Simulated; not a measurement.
**ESR parameters of NiH2O2**

Wanted: g, the zero-field splitting and the hyperfine couplings of NiH2O2.

Program: an electronic-structure code. Level of theory: DFT, PBE+U, plane-wave PAW, PAW set soft_2, collinear spin, scalar-relativistic. Results are calculated unless marked as measured.

**1. The structure**

It takes space group P-3m1 (No. 164, trigonal). Conventional cell: a = 3.127 Å, b = 3.127 Å, c = 4.606 Å, α = 90.00°, β = 90.00°, γ = 120.00°. Nearest to Ni lie 6 O at 2.06 Å. Nearest to O lie 1 H at 1.10 Å and 3 Ni at 2.06 Å. Nearest to H lie 1 O at 1.10 Å. Farther neighbours and most contacts between anions are not listed.

The structure is an entry of the Crystallography Open Database.

The primitive cell that is run holds one Ni ion, whose images are parallel to it.

**2. Ground state and spin-orbit pass**

One collinear run gives the spin density, also at the nuclei; a second pass then couples the two spin channels by spin-orbit coupling for several directions of the moment, which gives orbital moments and direction energies. U = 5 eV on Ni is meant to offset the tendency of semilocal functionals to spread the spin.

input.yaml reads:

```yaml
crystal:
  lattice:
    - [3.1268, 0.0, 0.0]
    - [-1.5634, 2.7078882326, 0.0]
    - [0.0, 0.0, 4.606]
  atoms:
    - { symbol: Ni, position: [0.0, 0.0, 0.0], spin: 2.0 }
    - { symbol: O, position: [0.6666666667, 0.3333333333, 0.7847] }
    - { symbol: O, position: [0.3333333333, 0.6666666667, 0.2153] }
    - { symbol: H, position: [0.6666666667, 0.3333333333, 0.5463] }
    - { symbol: H, position: [0.3333333333, 0.6666666667, 0.4537] }
magnetization:
  spin_polarized: true
kpoints:
  mp_grid: { grid: [7, 7, 4] }
scf:
  lower_state_search: "off"
  occupations: { method: fermi_dirac, width: 0.01 }
hamiltonian:
  xc: pbe
  hubbard: [{ species: Ni, l: d, u_eff: 5 }]
output:
  efg:
    contact_densities: true
    quadrupole_moments_barn: { Ni: 0.162, O: -0.02558, H: 0.00285783 }
  forces: true
  eigenstates:
    nscf_kmesh: { grid: [7, 7, 4] }
    top_band: c29
    magnetocrystalline_anisotropy:
      directions:
# [... lines on directions and stored grids left out ...]
```

Launch:

```bash
dft run input.yaml --threads 2 --pin off --max-ram 5120MiB --backend cpu --events-out ev --progress --plain --runs-dir out
```

Numbers of over 12 decimals in the logs are rounded to 6 here.

The program printed:

```text
[...]
Engine: dft, x86_64-unknown-linux-gnu
Pseudopotentials: kind: paw
Pseudopotential: Ni, paw, valence charge 18, recommended cutoff 420 eV (normal), Ni.paw
Pseudopotential: O, paw, valence charge 6, recommended cutoff 420 eV (normal), O.paw
Pseudopotential: H, paw, valence charge 1, recommended cutoff 420 eV (normal), H.paw
Functional definition: PBE
  parameter kappa = 0.804
  parameter beta = 0.066725
  exchange = pbe_x(kappa = kappa, mu = beta*pi^2/3)
  correlation = pbe_c(beta = beta)
Crystal: 5 atoms, lattice volume = 38.999 Å³
Basis set: ecut = 420 eV, 759 PW (Γ), exchange–correlation on 48×48×64 points (8 copies of the dense FFT grid, shifted against one another)
Bands: 22, of which v1, the nominal top of the filled ones, is band 16 counted from 1 (15 counted from 0)
Symmetry: 12 space group operations
Space group: P-3m1 (ITA 164), of the structure as read, at distance tolerance 3.4e-5 Å
Magnetic group: BNS 164.85 (UNI 1315), of the structure as read, at distance tolerance 3.4e-5 Å
k-points: 28 of 196
Non-local potential: Ni, projectors of the file, l = 0: 3, l = 1: 2, l = 2: 3, l = 3: 1
Non-local potential: O, projectors of the file, l = 0: 2, l = 1: 2, l = 2: 1
Non-local potential: H, projectors of the file, l = 0: 2, l = 1: 1
PAW form: soft (Blöchl's): semilocal exchange-correlation on the pseudo side does not see the compensation charge
PAW one-centre angular grid: Ni, 590 points (default); XC on 64 Gauss nodes
PAW one-centre angular grid: O, 110 points (default); XC on 64 Gauss nodes
PAW one-centre angular grid: H, 110 points (default); XC on 64 Gauss nodes
Initial density: superposition of atomic densities (chi_scale 0.1, normalization cell, long waves kept (reshape's long-wave potential 0.14 eV rms))
Starting moments: Σ|m| = 2 μB on 1 of 5 sites
Initial wavefunctions: pseudopotential atomic-orbital guess
Functional: x = pbe(κ = 0.804, μ = 0.219515), c = pbe(β = 0.066725)
SCF iter   1: F=—  HF=-7012.559692 eV  |F-HF|=—  |Δ(HF+E_count)|=         —  Δρ=3.58e-1 (↑9.46e-2 ↓3.58e-1)  dr2=6.34e1  dr2_m=6.91e0  M=0.287 μB ∫|m|=0.291 μB  β_m=0.30  ethr=3.10e-3  ⟨swp⟩=4.9  Hψ=5137  notcnv=0
preconditioner: auto → none  [insulator: Δε(μ)=0.038 eV  Ē_g=16.169 eV  σ=0.010 eV  W_gap=0.69  n_scr=8 (ndim 8)  ℏωp=29.1 eV  f_vac=0.003  D(μ)=3.71/eV (n_scr^D=42)  ε∞_Penn≈4.2]
SCF iter   2: F=—  HF=-7008.868653 eV  |F-HF|=—  |Δ(HF+E_count)|=    3.69e0  Δρ=2.78e-1 (↑1.58e-1 ↓2.78e-1)  dr2=5.69e1  dr2_m=1.64e0  M=2.592 μB ∫|m|=3.032 μB  β_m=0.30  ethr=3.10e-3  ⟨swp⟩=4.0  Hψ=3571  notcnv=0  defer=74
SCF iter   3: F=—  HF=-7002.573104 eV  |F-HF|=—  |Δ(HF+E_count)|=    6.30e0  Δρ=6.72e-2 (↑4.33e-2 ↓6.72e-2)  dr2=1.01e0  dr2_m=6.90e-1  M=2.000 μB ∫|m|=2.012 μB  β_m=0.30  ethr=3.10e-3  ⟨swp⟩=3.6  Hψ=3363  notcnv=0  defer=62
Mixer restart at iter 3: flushing history
spin-set hold released at iteration 3 (the charge has settled, or the pull on large starting moments outlasts its swing): the magnetisation degrees of freedom join the quasi-Newton model from the next iteration; the mixer history was flushed
SCF iter   4: F=—  HF=-7003.164618 eV  |F-HF|=—  |Δ(HF+E_count)|=   5.92e-1  Δρ=4.50e-2 (↑2.97e-2 ↓4.50e-2)  dr2=2.34e-1  dr2_m=2.79e-1  M=2.000 μB ∫|m|=2.016 μB  β_m=0.53  ethr=3.10e-3  ⟨swp⟩=2.1  Hψ=1941  notcnv=0  defer=77
SCF iter   5: F=—  HF=-7004.144988 eV  |F-HF|=—  |Δ(HF+E_count)|=   9.80e-1  Δρ=2.06e-2 (↑1.26e-2 ↓2.06e-2)  dr2=2.81e-1  dr2_m=1.67e-2  M=2.000 μB ∫|m|=2.018 μB  β_m=0.49  ethr=7.31e-4  ⟨swp⟩=2.6  Hψ=2836  notcnv=0  defer=74
SCF iter   6: F=—  HF=-7004.152962 eV  |F-HF|=—  |Δ(HF+E_count)|=   7.97e-3  Δρ=1.25e-2 (↑3.56e-3 ↓1.25e-2)  dr2=7.32e-2  dr2_m=7.97e-3  M=2.000 μB ∫|m|=2.024 μB  β_m=0.46  ethr=7.31e-4  ⟨swp⟩=3.3  Hψ=2634  notcnv=0  defer=76
SCF iter   7: F=—  HF=-7004.147436 eV  |F-HF|=—  |Δ(HF+E_count)|=   5.53e-3  Δρ=3.82e-3 (↑2.67e-3 ↓3.82e-3)  dr2=4.63e-3  dr2_m=2.41e-3  M=2.000 μB ∫|m|=2.023 μB  β_m=0.54  ethr=2.29e-4  ⟨swp⟩=2.6  Hψ=2134  notcnv=0  defer=76
SCF iter   8: F=—  HF=-7004.148892 eV  |F-HF|=—  |Δ(HF+E_count)|=   1.46e-3  Δρ=2.01e-3 (↑4.35e-4 ↓2.01e-3)  dr2=8.09e-4  dr2_m=5.12e-4  M=2.000 μB ∫|m|=2.023 μB  β_m=0.59  ethr=1.45e-5  ⟨swp⟩=2.5  Hψ=2211  notcnv=0  defer=76
SCF iter   9: F=—  HF=-7004.149259 eV  |F-HF|=—  |Δ(HF+E_count)|=   3.67e-4  Δρ=5.76e-4 (↑2.31e-4 ↓5.76e-4)  dr2=1.52e-5  dr2_m=4.97e-5  M=2.000 μB ∫|m|=2.022 μB  β_m=0.80  ethr=2.53e-6  ⟨swp⟩=2.0  Hψ=1835  notcnv=0  defer=76
SCF iter  10: F=—  HF=-7004.149370 eV  |F-HF|=—  |Δ(HF+E_count)|=   1.10e-4  Δρ=3.37e-4 (↑3.92e-5 ↓3.37e-4)  dr2=2.67e-5  dr2_m=1.00e-5  M=2.000 μB ∫|m|=2.021 μB  β_m=0.90  ethr=4.76e-8  ⟨swp⟩=2.2  Hψ=2288  notcnv=0  defer=76
SCF iter  11: F=—  HF=-7004.149386 eV  |F-HF|=—  |Δ(HF+E_count)|=   1.59e-5  Δρ=9.65e-5 (↑3.41e-5 ↓9.65e-5)  dr2=1.78e-6  dr2_m=8.79e-7  M=2.000 μB ∫|m|=2.021 μB  β_m=0.95  ethr=4.76e-8  ⟨swp⟩=2.2  Hψ=1986  notcnv=0  defer=76
SCF iter  12: F=—  HF=-7004.149389 eV  |F-HF|=—  |Δ(HF+E_count)|=   3.21e-6  Δρ=1.90e-5 (↑1.12e-5 ↓1.90e-5)  dr2=1.25e-7  dr2_m=5.23e-8  M=2.000 μB ∫|m|=2.021 μB  β_m=0.93  ethr=5.58e-9  ⟨swp⟩=2.0  Hψ=1992  notcnv=0  defer=76
SCF iter  13: F=-7004.149389 eV  HF=-7004.149389 eV  |F-HF|=8.37e-9  |Δ(HF+E_count)|=   8.12e-9  Δρ=4.42e-6 (↑3.32e-6 ↓4.42e-6)  dr2=1.24e-8  dr2_m=3.67e-9  M=2.000 μB ∫|m|=2.021 μB  ethr=3.13e-10  ⟨swp⟩=12.7  Hψ=8503  notcnv=0
SCF 1 converged in 13 iterations: F = -7004.149389 eV  dr2 = 1.24e-8
  greatest PAW one-centre occupation: 1.002 electrons in one spin orbital (limit 2), on the Ni atom at site 0 (counted from 0), in its partial waves of l = 1
NSCF: frozen V_eff on 28 k-points
Magnetocrystalline anisotropy: 0 of 28 k-points coupled
Magnetocrystalline anisotropy: 28 of 28 k-points coupled
SCF converged after 13 iterations
Magnetization: 2.0000 μB (17.0000 up, 15.0000 down)
Absolute magnetization: 2.0197 μB (∫|ρ↑−ρ↓|, with the PAW one-centre terms)
Spin contamination: 0.0019 ħ² per cell (⟨S²⟩ above its minimum at these occupations)
Per-site moments (μB) at R_I (Å): [(1.691758, 0.849627), (0.064382, 0.452954), (0.064382, 0.452954), (0.00168084, 0.452954), (0.00168084, 0.452954)]
Free energy (F): -7004.149389 eV
Harris-Foulkes:  -7004.149389 eV  (|F-HF|=8.37e-9)
Internal energy: -7004.149389 eV  (E = F + TS)
E sigma→0 (E₀):  -7004.149389 eV
Fermi energy:    7.860477 eV
[...]
--- Forces (eV/Å), atoms counted from 1 ---
  atom   1  Ni    -0.00000000    -0.00000000     0.00000000
  atom   2  O      0.00000000    -0.00000000    -4.27381278
  atom   3  O     -0.00000000     0.00000000     4.27381278
  atom   4  H      0.00000000     0.00000000     3.73271967
  atom   5  H      0.00000000    -0.00000000    -3.73271967
  max |Σ_I F_I| component: 4.44e-16 eV/Å
--- PAW observables at the nuclei: V_zz in 10²¹ V/m², potentials from the cell's mean, atoms counted from 1 ---
  atom   1  Ni V_zz =    -0.132368   η = 0.0000   by run symmetry: allowed   C_q = -0.5185 MHz
            electrostatic potential = -3565.176477 V   contact ρ = 130388.590600 e/Å³   contact ρ_s (e/Å³): all electrons -2.289674, valence +2.799195
  atom   2  O  V_zz =   +13.396059   η = 0.0000   by run symmetry: allowed   C_q = -8.2858 MHz
            electrostatic potential = -621.116413 V   contact ρ = 2156.886311 e/Å³   contact ρ_s (e/Å³): all electrons +1.507296, valence +1.647523
  atom   3  O  V_zz =   +13.396059   η = 0.0000   by run symmetry: allowed   C_q = -8.2858 MHz
            electrostatic potential = -621.116413 V   contact ρ = 2156.886311 e/Å³   contact ρ_s (e/Å³): all electrons +1.507296, valence +1.647523
  atom   4  H  V_zz =    +1.528534   η = 0.0000   by run symmetry: allowed   C_q = +0.1056 MHz
            electrostatic potential = -38.648869 V   contact ρ = 2.501745 e/Å³   contact ρ_s (e/Å³): all electrons +0.006512, valence +0.006426
  atom   5  H  V_zz =    +1.528534   η = 0.0000   by run symmetry: allowed   C_q = +0.1056 MHz
            electrostatic potential = -38.648869 V   contact ρ = 2.501745 e/Å³   contact ρ_s (e/Å³): all electrons +0.006512, valence +0.006426
--- Band table (eV; the first three rows and the last of 56) ---
[...]
Occupation matrices written to <dir>
```

It took 17 s on 2 threads of AMD EPYC 9R45, shared host; peak memory 0.45 GiB; 32 s of CPU time.

The cell carries 2.00 μB, S = 1 on each ion. Ni (atom 1) has 6 O at 2.06 Å round it and 1.69 μB in its sphere.

The spin-orbit pass, by direction of the magnetisation (its table summed over the atoms):

| direction | energy (meV) | orbital moment (μB) | on atom 1 (μB) |
| --- | --- | --- | --- |
| [1 0 0] | 0.0000 | 0.1385 | 0.1404 |
| [0 1 0] | 0.0000 | 0.1385 | 0.1404 |
| [0 0 1] | 0.0542 | 0.1460 | 0.1507 |
| [1 1 0] | 0.0000 | 0.1385 | 0.1404 |
| [1 0 1] | 0.0272 | 0.1423 | 0.1456 |
| [0 1 1] | 0.0272 | 0.1423 | 0.1456 |
| [1 1 1] | 0.0181 | 0.1410 | 0.1439 |

With g(n) = 2.0023 + L(n)/S, L and S summed over the cell's ions (S = 1), fitted to a symmetric tensor and averaged over the point group, the principal values are:

| g | axis x | axis y | axis z |
| --- | --- | --- | --- |
| 2.1408 | 1.00 | 0.00 | 0.00 |
| 2.1408 | 0.00 | 1.00 | 0.00 |
| 2.1484 | 0.00 | 0.00 | 1.00 |

The direction energies per ion, fitted to a tensor and divided by S(S − 1/2), give D = +0.874 cm⁻¹ (+26.2 GHz).

Isotropic hyperfine couplings from the spin density at the nuclei:

| atom | nucleus | atoms with this value | A_iso (MHz) |
| --- | --- | --- | --- |
| 1 | ⁶¹Ni | 1 | 67.8 |
| 2 | ¹⁷O | 2 | -67.6 |
| 4 | ¹H | 2 | 2.2 |

The ion's own value rests on core polarisation and comes out too small in this program at this level.

**3. Cost against result**

No level is known beforehand to be right for these quantities, so the functional, U and numerical settings are varied. All functionals run on PAW datasets made for PBE.

Times are on 2 threads of AMD EPYC 9R45, shared host.

| run | mesh | time | moment (μB) | g₁ | g₂ | g₃ | D (MHz) | A_iso ⁶¹Ni (MHz) | A_iso ¹⁷O (MHz) |
| --- | --- | --- | --- | --- | --- | --- | --- | --- | --- |
| PBE+U Ni 5 eV | 7×7×4 | 17 s | 2.00 | 2.1408 | 2.1408 | 2.1484 | 26203 | 67.8 | -67.6 |
| PBE | 7×7×4 | 16 s | 2.00 | 2.1233 | 2.1233 | 2.1263 | 49272 | 70.5 | -84.5 |
| LDA | 7×7×4 | 5.7 s | 2.00 | 2.1607 | 2.1607 | 2.1633 | 61898 | 67.4 | -86.4 |
| PBE+U Ni 3 eV | 7×7×4 | 17 s | 2.00 | 2.1336 | 2.1336 | 2.1399 | 29867 | 69.0 | -74.5 |
| PBE+U Ni 5 eV, finer mesh | 9×9×5 | 19 s | 2.00 | 2.1408 | 2.1409 | 2.1484 | 26111 | 67.8 | -67.6 |

**4. What came out**

```yaml
spin: S = 1 on Ni (as for Ni²⁺ d⁸), 6 O at 2.06 Å
g: ⊥ 2.1408, ∥ 2.1484
d: +0.874 cm⁻¹ (+26.2 GHz)
a_iso_on_ni_atom_1: 67.8 MHz (⁶¹Ni)
a_iso_on_o_atom_2: -67.6 MHz (¹⁷O)
a_iso_on_h_atom_4: 2.2 MHz (¹H), unsettled: 1.3 to 2.4 over the runs
```

**Reading.** As a paramagnet of local spins, NiH2O2 has S = 1 on each ion and g = ⊥ 2.1408, ∥ 2.1484, with D = +0.874 cm⁻¹ (+26.2 GHz) (PBE+U Ni 5 eV); the run puts the contact coupling on Ni at 68 MHz. The shift is positive: in a shell more than half full the orbital moment adds to the spin. D > 0: the spin prefers the plane across the main axis. The mean g shift is +0.122 at U = 0 eV, +0.133 at U = 3 eV and +0.141 at U = 5 eV. The run with finer mesh moves g by less than 0.0001. Over the levels the principal g values move by up to 0.0374. Over the levels whose D holds up it spans +0.874 cm⁻¹ (+26.2 GHz) to +2.06 cm⁻¹ (+61.9 GHz). Forces of up to 4.3 eV/Å remain on the given positions, so the site's shape, and with it g and the couplings, may be off. Orbital moments are counted in the atomic spheres alone, and such calculations usually give late ions like this one too small a g shift. The contact coupling of a d ion comes from core polarisation, which the runs underestimate, at times by more than half, by the functional and perhaps by the program's treatment of the core; the orbital part of the hyperfine coupling isn't included. The parallel pattern is a device, not a claim about the crystal's order. In it the couplings also hold the fields sent by neighbouring ions, which cancel in part in other patterns, so they aren't those of a dilute ion. In a concentrated magnet the direction energies also hold anisotropic exchange, and the dipolar anisotropy, which can be as large as this, is left out, so the crystal's easy axis can differ.

[Logs are printed without paths, hosts, clocks, repeated set-up lines and the standing remarks that a program may print on its own settings, such as how far it seeks lower states.]

[Hosts, paths, dates, database ids (printed as entryN), source tags and the programs' standing remarks are cut or masked in the printed files.]

[A later check with an all-electron program, on Mn²⁺ in one crystal, gave about the same coupling, so for Mn the shortfall against experiment is probably not the program's treatment of the core; other ions were not checked so.]
